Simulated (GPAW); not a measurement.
**Quasiparticle gap of MgF2 (Sellaite) in GPAW**

Aim: the G0W0 gap of MgF2 (Sellaite) on LDA, step by step.

Calculated with GPAW 26.7.0; LDA and many-body steps on it, plane waves.

**1. The structure**

It takes space group P4_2/mnm (No. 136, tetragonal). The conventional cell has a = 4.625 Å, b = 4.625 Å, c = 3.052 Å, α = 90.00°, β = 90.00°, γ = 90.00°. Nearest to Mg lie 6 F at 1.98 to 2.00 Å. F has 3 Mg at 1.98 to 2.00 Å nearest. Farther neighbours and most contacts between anions are not listed.

The cell and positions come from the Crystallography Open Database and are kept as given unless a step says otherwise.

**2. Ground state**

This step: GPAW 26.7.0; DFT, LDA, plane waves, PAW.

The ground-state density comes first.

Contents of run.py:

```python
import json
import numpy as np
from gpaw.mpi import world
from ase import Atoms
from gpaw import GPAW, PW, FermiDirac

atoms = Atoms(['Mg', 'Mg', 'F', 'F', 'F', 'F'],
    cell=[[4.6250000000, 0.0000000000, 0.0000000000],
      [0.0000000000, 4.6250000000, 0.0000000000],
      [0.0000000000, 0.0000000000, 3.0520000000]],
    scaled_positions=[[0.0000000000, 0.0000000000, 0.0000000000],
      [0.5000000000, 0.5000000000, 0.5000000000],
      [0.3030000000, 0.3030000000, 0.0000000000],
      [0.1970000000, 0.8030000000, 0.5000000000],
      [0.6970000000, 0.6970000000, 0.0000000000],
      [0.8030000000, 0.1970000000, 0.5000000000]],
    pbc=(True, True, True))
calc = GPAW(mode=PW(600),
    xc='LDA',
    kpts={'size': (6, 6, 8), 'gamma': True},
    occupations=FermiDirac(0.001),
    nbands=-9,
    convergence={'density': 1e-6, 'bands': -3},
    maxiter=100,
    txt='gs.txt')
atoms.calc = calc
res = {'energy': atoms.get_potential_energy()}
kpts = calc.get_ibz_k_points()
res['kpts'] = kpts
res['eigenvalues'] = [calc.get_eigenvalues(kpt=k) for k in range(len(kpts))]
res['n_electrons'] = calc.get_number_of_electrons()
calc.write('gs.gpw')

if world.rank == 0:
    with open('result.json', 'w') as f:
        json.dump(res, f, default=lambda x: x.tolist())
```

On the command line:

```console
mpirun -n 4 gpaw python run.py
```

Numbers of over 12 decimals in the logs are rounded to 6 here.

The log of the run:

```text
__  _  _
 | _ |_)|_||  |
 |__||  | ||/\| - 26.7.0

Input parameters:
  mode=PW(ecut=600.0),
  convergence={'density': 1e-06, 'bands': -3},
  kpts=MonkhorstPack(size=(6, 6, 8), gamma=True),
  maxiter=100,
  nbands=-9,
  occupations=Occupations(name='fermi-dirac', width=0.001, fixmagmom=False),
  xc=XC(name='LDA')
  [... matrices ...]
Diagonalizing LCAO Hamiltonian
Converting LCAO to pw mode
    .----------.
   /|          |
  / |          |
 *  | F        |
 |  .---MgF----.
 | /       F  /
 |/  F       /
 Mg---------*

Atoms  # Å, Bohr magnetons
|   | symbol |        x |        y |        z |    initial magnetic moments |
| 0 |     Mg | 0.000000 | 0.000000 | 0.000000 | ( 0.0000,  0.0000,  0.0000) |
| 1 |     Mg | 2.312500 | 2.312500 | 1.526000 | ( 0.0000,  0.0000,  0.0000) |
| 2 |      F | 1.401375 | 1.401375 | 0.000000 | ( 0.0000,  0.0000,  0.0000) |
| 3 |      F | 0.911125 | 3.713875 | 1.526000 | ( 0.0000,  0.0000,  0.0000) |
| 4 |      F | 3.223625 | 3.223625 | 0.000000 | ( 0.0000,  0.0000,  0.0000) |
| 5 |      F | 3.713875 | 0.911125 | 1.526000 | ( 0.0000,  0.0000,  0.0000) |

Unit cell  # Å
| periodic |        x |        y |        z |  lengths |    angles |
|      yes | 4.625000 | 0.000000 | 0.000000 | 4.625000 | 90.000000 |
|      yes | 0.000000 | 4.625000 | 0.000000 | 4.625000 | 90.000000 |
|      yes | 0.000000 | 0.000000 | 3.052000 | 3.052000 | 90.000000 |

Number of symmetries: 8
Symmetry operations  # r_c * U_cc + t_c -> r_c
|   | kind |            matrix            |
| 0 |  E   |  1, 0, 0,  0, 1, 0,  0, 0, 1 |
| 1 |  σ   |  1, 0, 0,  0, 1, 0,  0, 0,-1 |
| 2 |  σ   |  0, 1, 0,  1, 0, 0,  0, 0, 1 |
| 3 |  C2  |  0, 1, 0,  1, 0, 0,  0, 0,-1 |
| 4 |  σ   |  0,-1, 0, -1, 0, 0,  0, 0, 1 |
| 5 |  C2  |  0,-1, 0, -1, 0, 0,  0, 0,-1 |
| 6 |  C2  | -1, 0, 0,  0,-1, 0,  0, 0, 1 |
| 7 |  i   | -1, 0, 0,  0,-1, 0,  0, 0,-1 |

BZ-sampling:
  Number of BZ points: 288
  Number of IBZ points: 65

  Monkhorst-Pack size: [6, 6, 8]
  Monkhorst-Pack shift: [0.083333, 0.083333, 0.0625]

K-points  # in reciprocal-cell coordinates
|     |                                coordinates |     weight |
|   0 | (  0.00000000,   0.00000000,   0.00000000) | 0.00347222 |
|   1 | (  0.00000000,   0.00000000,   0.12500000) | 0.00694444 |
|   2 | (  0.00000000,   0.00000000,   0.25000000) | 0.00694444 |
|   3 | (  0.00000000,   0.00000000,   0.37500000) | 0.00694444 |
|   4 | (  0.00000000,   0.00000000,   0.50000000) | 0.00347222 |
|   5 | (  0.16666667,  -0.16666667,   0.00000000) | 0.00694444 |
|   6 | (  0.16666667,  -0.16666667,   0.12500000) | 0.01388889 |
|   7 | (  0.16666667,  -0.16666667,   0.25000000) | 0.01388889 |
|   8 | (  0.16666667,  -0.16666667,   0.37500000) | 0.01388889 |
|   9 | (  0.16666667,  -0.16666667,   0.50000000) | 0.00694444 |
| ... |                                            |            |
|  64 | (  0.50000000,   0.50000000,   0.50000000) | 0.00347222 |

Plane wave coefficients: 2200
Cutoff: 600.0 eV

Spin-components: 1 (collinear spins)
Bands:           33
Projectors:      30
Spin-degeneracy: 2
Datatype:        complex128

  Storage: CPU
  Wave functions: 74_165_520 bytes (18_541_380 per core)
  Projectors: 56_186_000 bytes (14_046_500 per core)
  [... matrices ...]
Parallelization:
  kpt:    4
  domain: 1
  band:   1

Density:
  Valence electrons: 48.0
  Components: 1
  Grid points: [27 27 18]
  Charge: 0.0  # |e|

Potential:
  Grid points: [27 27 18]

species:
  Mg:
    name:    Magnesium
    Z:       12.0
    valence: 10
    core:    2
    charge:  0.0  # [|e|]
    compensation charges:
      type: gauss
      rc: 0.33  # [Å]
      lmax: 2
    cutoffs:
      filter: 1.86  # [Å]
      core: 0.54  # [Å]
    projectors
    | kind |    occ | energy [eV] | rcut [Å] |
    |   2s |  2.000 |     -79.291 |    1.090 |
    |   3s |  2.000 |      -4.782 |    1.090 |
    |   2p |  6.000 |     -46.725 |    1.085 |
    |   3p |  0.000 |      -1.374 |    1.085 |
    |    d |        |       0.000 |    1.037 |

    Using partial waves for Mg as LCAO basis

  F:
    name:    Fluorine
    Z:       9.0
    valence: 7
    core:    2
    charge:  0.0  # [|e|]
    compensation charges:
      type: gauss
      rc: 0.20  # [Å]
      lmax: 2
    cutoffs:
      filter: 1.14  # [Å]
      core: 0.74  # [Å]
    projectors
    | kind |    occ | energy [eV] | rcut [Å] |
    |   2s |  2.000 |     -29.647 |    0.635 |
    |   2p |  5.000 |     -11.293 |    0.635 |
    |    s |        |      -2.435 |    0.635 |
    |    p |        |      15.918 |    0.635 |
    |    d |        |       0.000 |    0.635 |

    Using partial waves for F as LCAO basis

Reference energy: -21650.295202  # eV

eigensolver:
  PPCG
  Converge bands: -3
  niter=2

density mixing:
  MSR1-Mixer
  Pratt-step length: 0.05
  Maximum mixing coefficient: 0.75
  Old densities: 10
  SVD Regularization: 0.005
  Good broyden scale: 1.0
  Trust region scale: 1.0
  Backstep threshold: 4.0
  History deletion threshold: 6.0
  Fourier metric: weight=20.0, sigma=0.015

occupation numbers:
  Fermi-Dirac:
    width: 0.0010  # eV

poisson solver:
  ecut: 4800.0  # eV

xc functional:
  name: None

Initialization done in: 2.368 s

convergence criteria:
- Maximum integral of absolute [dens]ity change: 1e-06 electrons / valence electron
- Maximum [total energy] change in last 3 cyles: 0.0005 eV / valence electron
- Maximum integral of absolute [eigenst]ate change: 4e-08 eV^2 / valence electron
maximum number of iterations: 100

SCF iterations
|iter     |     time |      energy | eigst |  dens |
|iter:   1|  |  -36.557708 | +0.58 |       |
|iter:   2|  |  -36.054765 | -0.51 | -1.12 |
|iter:   3|  |  -34.513965 | -0.51 | -1.17 |
|iter:   4|  |  -34.502796 | -2.11 | -1.67 |
|iter:   5|  |  -34.502697c| -2.97 | -1.96 |
|iter:   6|  |  -34.502686c| -4.33 | -3.16 |
|iter:   7|  |  -34.502691c| -5.21 | -3.53 |
|iter:   8|  |  -34.502690c| -5.99 | -4.47 |
|iter:   9|  |  -34.502690c| -6.90 | -4.92 |
|iter:  10|  |  -34.502690c| -7.38 | -5.61 |
|iter:  11|  |  -34.502690c| -8.01c| -6.11c|

Converged in 11 steps
SCF loop duration: 19.048 s (1.732 s/step)
Energy contributions relative to reference atoms: (reference = -21650.295202)
  [... matrices ...]
Energy contributions:
  Kinetic:          32.647816
  Coulomb:         -31.442209
  Zero:              0.562491
  External:          0.000000
  Xc:              -36.270789
  Entropy:          -0.000000
  Spinorbit:         0.000000
  ----------------------------
  Free energy:     -34.502690
  Extrapolated:    -34.502690

dipole moment: (-6.677749, -6.677749, -22.562446)  # |e|*Ang

Fermi level: 1.838
Eigenvalues  # (at kpt = [0.000, 0.000, 0.000])
| band index |      eig [eV] | occ [0-2] |
|          0 |       -70.344 |     2.000 |
|        ... |               |           |
|         16 |        -2.234 |     2.000 |
|         17 |        -2.204 |     2.000 |
|         18 |        -1.539 |     2.000 |
|         19 |        -1.539 |     2.000 |
|         20 |        -1.029 |     2.000 |
|         21 |        -0.618 |     2.000 |
|         22 |        -0.618 |     2.000 |
|         23 |        -0.292 |     2.000 |
|         24 |         6.475 |     0.000 |
[...]
|         28 |        13.751 |     0.000 |
|         29 |        15.183 |     0.000 |
|         30 |        15.302 |     0.000 |
|         31 |        17.811 |     0.000 |
|         32 |        17.829 |     0.000 |

Gap: 6.767 eV
Transition (v -> c):
  (s=0, k=0, n=23, [0.00, 0.00, 0.00]) -> (s=0, k=0, n=24, [0.00, 0.00, 0.00])
No difference between direct/indirect transitions
# Writing to gs.gpw (mode='')
  [... matrices ...]
```

Wall time 23 s (4 MPI ranks of Arm Neoverse V2, shared host); peak memory 0.77 GiB; 92 s of CPU time.

Numbers from this step:

* total energy: -34.50 eV
* gap: 6.767 eV
* k of the valence top: 0, 0, 0
* k of the conduction bottom: 0, 0, 0
* least direct gap: 6.767 eV

The gap is direct, at Γ.

**3. Bands along the symmetry lines**

The cheap functional maps the bands first; the places of the edges decide which points the dearer methods must see.

Contents of run.py:

```python
import json
import numpy as np
from gpaw.mpi import world
from gpaw import GPAW

path = [[0.000000, 0.000000, 0.000000],
    [0.000000, 0.062500, 0.000000],
    [0.000000, 0.125000, 0.000000],
    [0.000000, 0.187500, 0.000000],
    [0.000000, 0.250000, 0.000000],
    [0.000000, 0.312500, 0.000000],
    [0.000000, 0.375000, 0.000000],
    [0.000000, 0.437500, 0.000000],
    [0.000000, 0.500000, 0.000000],
    [0.062500, 0.500000, 0.000000],
    [0.125000, 0.500000, 0.000000],
    [0.187500, 0.500000, 0.000000],
    [0.250000, 0.500000, 0.000000],
    [0.312500, 0.500000, 0.000000],
    [0.375000, 0.500000, 0.000000],
    [0.437500, 0.500000, 0.000000],
    [0.500000, 0.500000, 0.000000],
    [0.437500, 0.437500, 0.000000],
    [0.375000, 0.375000, 0.000000],
    [0.312500, 0.312500, 0.000000],
    [0.250000, 0.250000, 0.000000],
    [0.187500, 0.187500, 0.000000],
    [0.125000, 0.125000, 0.000000],
    [0.062500, 0.062500, 0.000000],
    [0.000000, 0.000000, 0.000000],
    [0.000000, 0.000000, 0.062500],
    [0.000000, 0.000000, 0.125000],
    [0.000000, 0.000000, 0.187500],
    [0.000000, 0.000000, 0.250000],
    [0.000000, 0.000000, 0.312500],
    [0.000000, 0.000000, 0.375000],
    [0.000000, 0.000000, 0.437500],
    [0.000000, 0.000000, 0.500000],
    [0.000000, 0.062500, 0.500000],
    [0.000000, 0.125000, 0.500000],
    [0.000000, 0.187500, 0.500000],
    [0.000000, 0.250000, 0.500000],
    [0.000000, 0.312500, 0.500000],
    [0.000000, 0.375000, 0.500000],
    [0.000000, 0.437500, 0.500000],
    [0.000000, 0.500000, 0.500000],
    [0.062500, 0.500000, 0.500000],
    [0.125000, 0.500000, 0.500000],
    [0.187500, 0.500000, 0.500000],
    [0.250000, 0.500000, 0.500000],
    [0.312500, 0.500000, 0.500000],
    [0.375000, 0.500000, 0.500000],
    [0.437500, 0.500000, 0.500000],
    [0.500000, 0.500000, 0.500000],
    [0.437500, 0.437500, 0.500000],
    [0.375000, 0.375000, 0.500000],
    [0.312500, 0.312500, 0.500000],
    [0.250000, 0.250000, 0.500000],
    [0.187500, 0.187500, 0.500000],
    [0.125000, 0.125000, 0.500000],
    [0.062500, 0.062500, 0.500000],
    [0.000000, 0.000000, 0.500000],
    [0.000000, 0.500000, 0.000000],
    [0.000000, 0.500000, 0.062500],
    [0.000000, 0.500000, 0.125000],
    [0.000000, 0.500000, 0.187500],
    [0.000000, 0.500000, 0.250000],
    [0.000000, 0.500000, 0.312500],
    [0.000000, 0.500000, 0.375000],
    [0.000000, 0.500000, 0.437500],
    [0.000000, 0.500000, 0.500000],
    [0.500000, 0.500000, 0.000000],
    [0.500000, 0.500000, 0.062500],
    [0.500000, 0.500000, 0.125000],
    [0.500000, 0.500000, 0.187500],
    [0.500000, 0.500000, 0.250000],
    [0.500000, 0.500000, 0.312500],
    [0.500000, 0.500000, 0.375000],
    [0.500000, 0.500000, 0.437500],
    [0.500000, 0.500000, 0.500000]]
calc = GPAW('gs.gpw').fixed_density(kpts=path,
    symmetry='off',
    nbands=34,
    convergence={'bands': 30},
    txt='bands.txt')
res = {}
kpts = calc.get_ibz_k_points()
res['kpts'] = kpts
res['eigenvalues'] = [calc.get_eigenvalues(kpt=k) for k in range(len(kpts))]
res['n_electrons'] = calc.get_number_of_electrons()

if world.rank == 0:
    with open('result.json', 'w') as f:
        json.dump(res, f, default=lambda x: x.tolist())
```

On the command line:

```console
mpirun -n 4 gpaw python run.py
```

The log of the run:

```text
Diagonalizing LCAO Hamiltonian
Converting LCAO to pw mode
convergence criteria:
- Maximum integral of absolute [eigenst]ate change: 4e-08 eV^2 / valence electron
maximum number of iterations: 100

SCF iterations
|iter     |     time |      energy | eigst |  dens |
|iter:   1|  |             | +0.74 |       |
|iter:   2|  |             | -0.11 |       |
|iter:   3|  |             | -0.67 |       |
[...]
|iter:  14|  |             | -6.84 |       |
|iter:  15|  |             | -7.37 |       |
|iter:  16|  |             | -7.87c|       |
SCF steps: 16
  __  _  _
 | _ |_)|_||  |
 |__||  | ||/\| - 26.7.0

Input parameters:
  mode=PW(ecut=600.0),
  convergence={'bands': 30},
  gpts=array([27, 27, 18]),
  kpts=KPoints(kpts=array([[0.    , 0.    , 0.    ],
         [0.    , 0.0625, 0.    ],
         [0.    , 0.125 , 0.    ],
         [0.    , 0.1875, 0.    ],
         [0.    , 0.25  , 0.    ],
         [0.    , 0.3125, 0.    ],
         [0.    , 0.375 , 0.    ],
[...]
[0.0625, 0.5   , 0.    ],
[...]
[0.1875, 0.5   , 0.    ],
[...]
[0.3125, 0.5   , 0.    ],
[...]
[0.4375, 0.4375, 0.    ],
[...]
[0.3125, 0.3125, 0.    ],
[...]
[0.1875, 0.1875, 0.    ],
[...]
[0.    , 0.    , 0.0625],
[...]
[0.    , 0.    , 0.1875],
[...]
[0.    , 0.    , 0.3125],
[...]
[0.    , 0.3125, 0.5   ],
[...]
[0.    , 0.4375, 0.5   ],
[...]
[0.3125, 0.5   , 0.5   ],
[...]
[0.4375, 0.5   , 0.5   ],
[...]
[0.1875, 0.1875, 0.5   ],
[...]
[0.0625, 0.0625, 0.5   ],
[...]
[0.5   , 0.5   , 0.25  ],
         [0.5   , 0.5   , 0.3125],
         [0.5   , 0.5   , 0.375 ],
         [0.5   , 0.5   , 0.4375],
         [0.5   , 0.5   , 0.5   ]])),
  maxiter=100,
  nbands=34,
  occupations=Occupations(name='fermi-dirac', width=0.001, fixmagmom=False),
  parallel={},
  symmetry=Symmetry(point_group=False, time_reversal=False),
  xc=XC(name='LDA')
  [... matrices ...]
timing:  # [seconds]
  Total: 0.026  # ━━━━━━━━━━━━━━━━━━━━━━━━━━━━━━━━━━━━━━━━━━━━━━━━━━━━━━━━━━━
```

Run time: 29 s. Hardware: 4 MPI ranks; peak memory 0.85 GiB; 1.9 min of CPU time.

This step gave:

```
gap                        : 6.767 eV
k of the valence top       : 0, 0, 0
k of the conduction bottom : 0, 0, 0
least direct gap           : 6.767 eV
```

The gap is 6.767 eV, as in the run before at this level.

Electronic bands along the path, in eV, zero at the top of the highest filled band:

```csv
point,band 21,band 22,band 23,band 24,band 25,band 26,band 27,band 28
Γ,-0.74,-0.33,-0.33,0.00,6.77,11.85,11.85,13.30
halfway,-0.85,-0.81,-0.37,-0.15,7.52,10.91,12.24,13.46
X,-0.99,-0.99,-0.39,-0.39,9.18,9.18,13.09,13.09
halfway,-1.09,-1.09,-0.53,-0.53,9.68,9.68,12.34,12.34
M,-0.98,-0.98,-0.80,-0.80,10.90,10.90,10.94,10.94
halfway,-1.10,-0.89,-0.50,-0.28,8.17,11.29,11.34,13.32
Γ,-0.74,-0.33,-0.33,0.00,6.77,11.85,11.85,13.30
halfway,-1.65,-0.53,-0.53,-0.31,8.42,13.09,13.09,13.64
Z,-1.19,-1.19,-0.88,-0.88,11.50,11.50,14.55,14.55
halfway,-0.97,-0.97,-0.79,-0.79,11.78,11.78,14.08,14.08
R,-0.75,-0.75,-0.68,-0.68,12.38,12.38,13.11,13.11
halfway,-0.73,-0.73,-0.58,-0.58,12.51,12.51,13.12,13.12
A,-0.62,-0.62,-0.49,-0.49,12.90,12.90,12.95,12.95
halfway,-0.91,-0.79,-0.72,-0.71,11.95,12.06,13.81,14.16
Z,-1.19,-1.19,-0.88,-0.88,11.50,11.50,14.55,14.55
jump to X,-0.99,-0.99,-0.39,-0.39,9.18,9.18,13.09,13.09
halfway,-0.94,-0.94,-0.49,-0.49,10.34,10.34,14.16,14.16
R,-0.75,-0.75,-0.68,-0.68,12.38,12.38,13.11,13.11
jump to M,-0.98,-0.98,-0.80,-0.80,10.90,10.90,10.94,10.94
halfway,-0.71,-0.71,-0.64,-0.64,11.73,11.73,11.86,11.86
A,-0.62,-0.62,-0.49,-0.49,12.90,12.90,12.95,12.95
```

**4. Empty states on the mesh, 4×4×6 mesh, 429 bands**

The sums over transitions need many empty states on a uniform mesh; this step solves for them.

Contents of run.py:

```python
import json
import numpy as np
from gpaw.mpi import world
from gpaw import GPAW

calc = GPAW('gs.gpw').fixed_density(kpts={'size': (4, 4, 6), 'gamma': True},
    parallel={'domain': 1, 'band': 1},
    txt='nscf.txt')
calc.diagonalize_full_hamiltonian(nbands=429)
calc.write('full.gpw', mode='all')
res = {}
kpts = calc.get_ibz_k_points()
res['kpts'] = kpts
res['eigenvalues'] = [calc.get_eigenvalues(kpt=k) for k in range(len(kpts))]
res['n_electrons'] = calc.get_number_of_electrons()

if world.rank == 0:
    with open('result.json', 'w') as f:
        json.dump(res, f, default=lambda x: x.tolist())
```

On the command line:

```console
mpirun -n 4 gpaw python run.py
```

The log of the run:

```text
Diagonalizing LCAO Hamiltonian
Converting LCAO to pw mode
convergence criteria:
- Maximum integral of absolute [eigenst]ate change: 4e-08 eV^2 / valence electron
maximum number of iterations: 100

SCF iterations
|iter     |     time |      energy | eigst |  dens |
|iter:   1|  |             | +0.71 |       |
|iter:   2|  |             | -0.30 |       |
|iter:   3|  |             | -0.92 |       |
[...]
|iter:  22|  |             | -7.16 |       |
|iter:  23|  |             | -7.35 |       |
|iter:  24|  |             | -7.48c|       |
SCF steps: 24
  __  _  _
 | _ |_)|_||  |
 |__||  | ||/\| - 26.7.0

Input parameters:
  mode=PW(ecut=600.0),
  convergence={'density': 1e-06, 'bands': -3},
  gpts=array([27, 27, 18]),
  kpts=MonkhorstPack(size=(4, 4, 6), gamma=True),
  maxiter=100,
  nbands=33,
  occupations=Occupations(name='fermi-dirac', width=0.001, fixmagmom=False),
  parallel={'domain': 1, 'band': 1},
  xc=XC(name='LDA')
Matrix size: 2192x2192
# Writing to full.gpw (mode='all')
  [... matrices ...]

timing:  # [seconds]
  Total: 68.019  # ━━━━━━━━━━━━━━━━━━━━━━━━━━━━━━━━━━━━━━━━━━━━━━━━━━━━━━━━━━
```

It took 83 s on 4 MPI ranks; peak memory 2.5 GiB.

Numbers from this step:

```
gap                                                           : 6.767 eV
k of the valence top                                          : 0, 0, 0
k of the conduction bottom                                    : 0, 0, 0
least direct gap                                              : 6.767 eV
k points computed                                             : 28
lowest point of the top converged band, above the valence top : 190.6706 eV
```

On this mesh the gap is 6.767 eV.

[end of part 1 of 2]

[Paths, hosts, dates, memory and timing lines, banners, echoed tables and standing remarks are left out of the program output.]

[Logs are printed without paths, hosts, clocks, repeated set-up lines and the standing remarks that a program may print on its own settings, such as how far it seeks lower states.]

[Runs of the session that timed out or met a known fault of the program may be left out.]

[Hosts, paths, dates, database ids (printed as entryN), source tags and the programs' standing remarks are cut or masked in the printed files.]
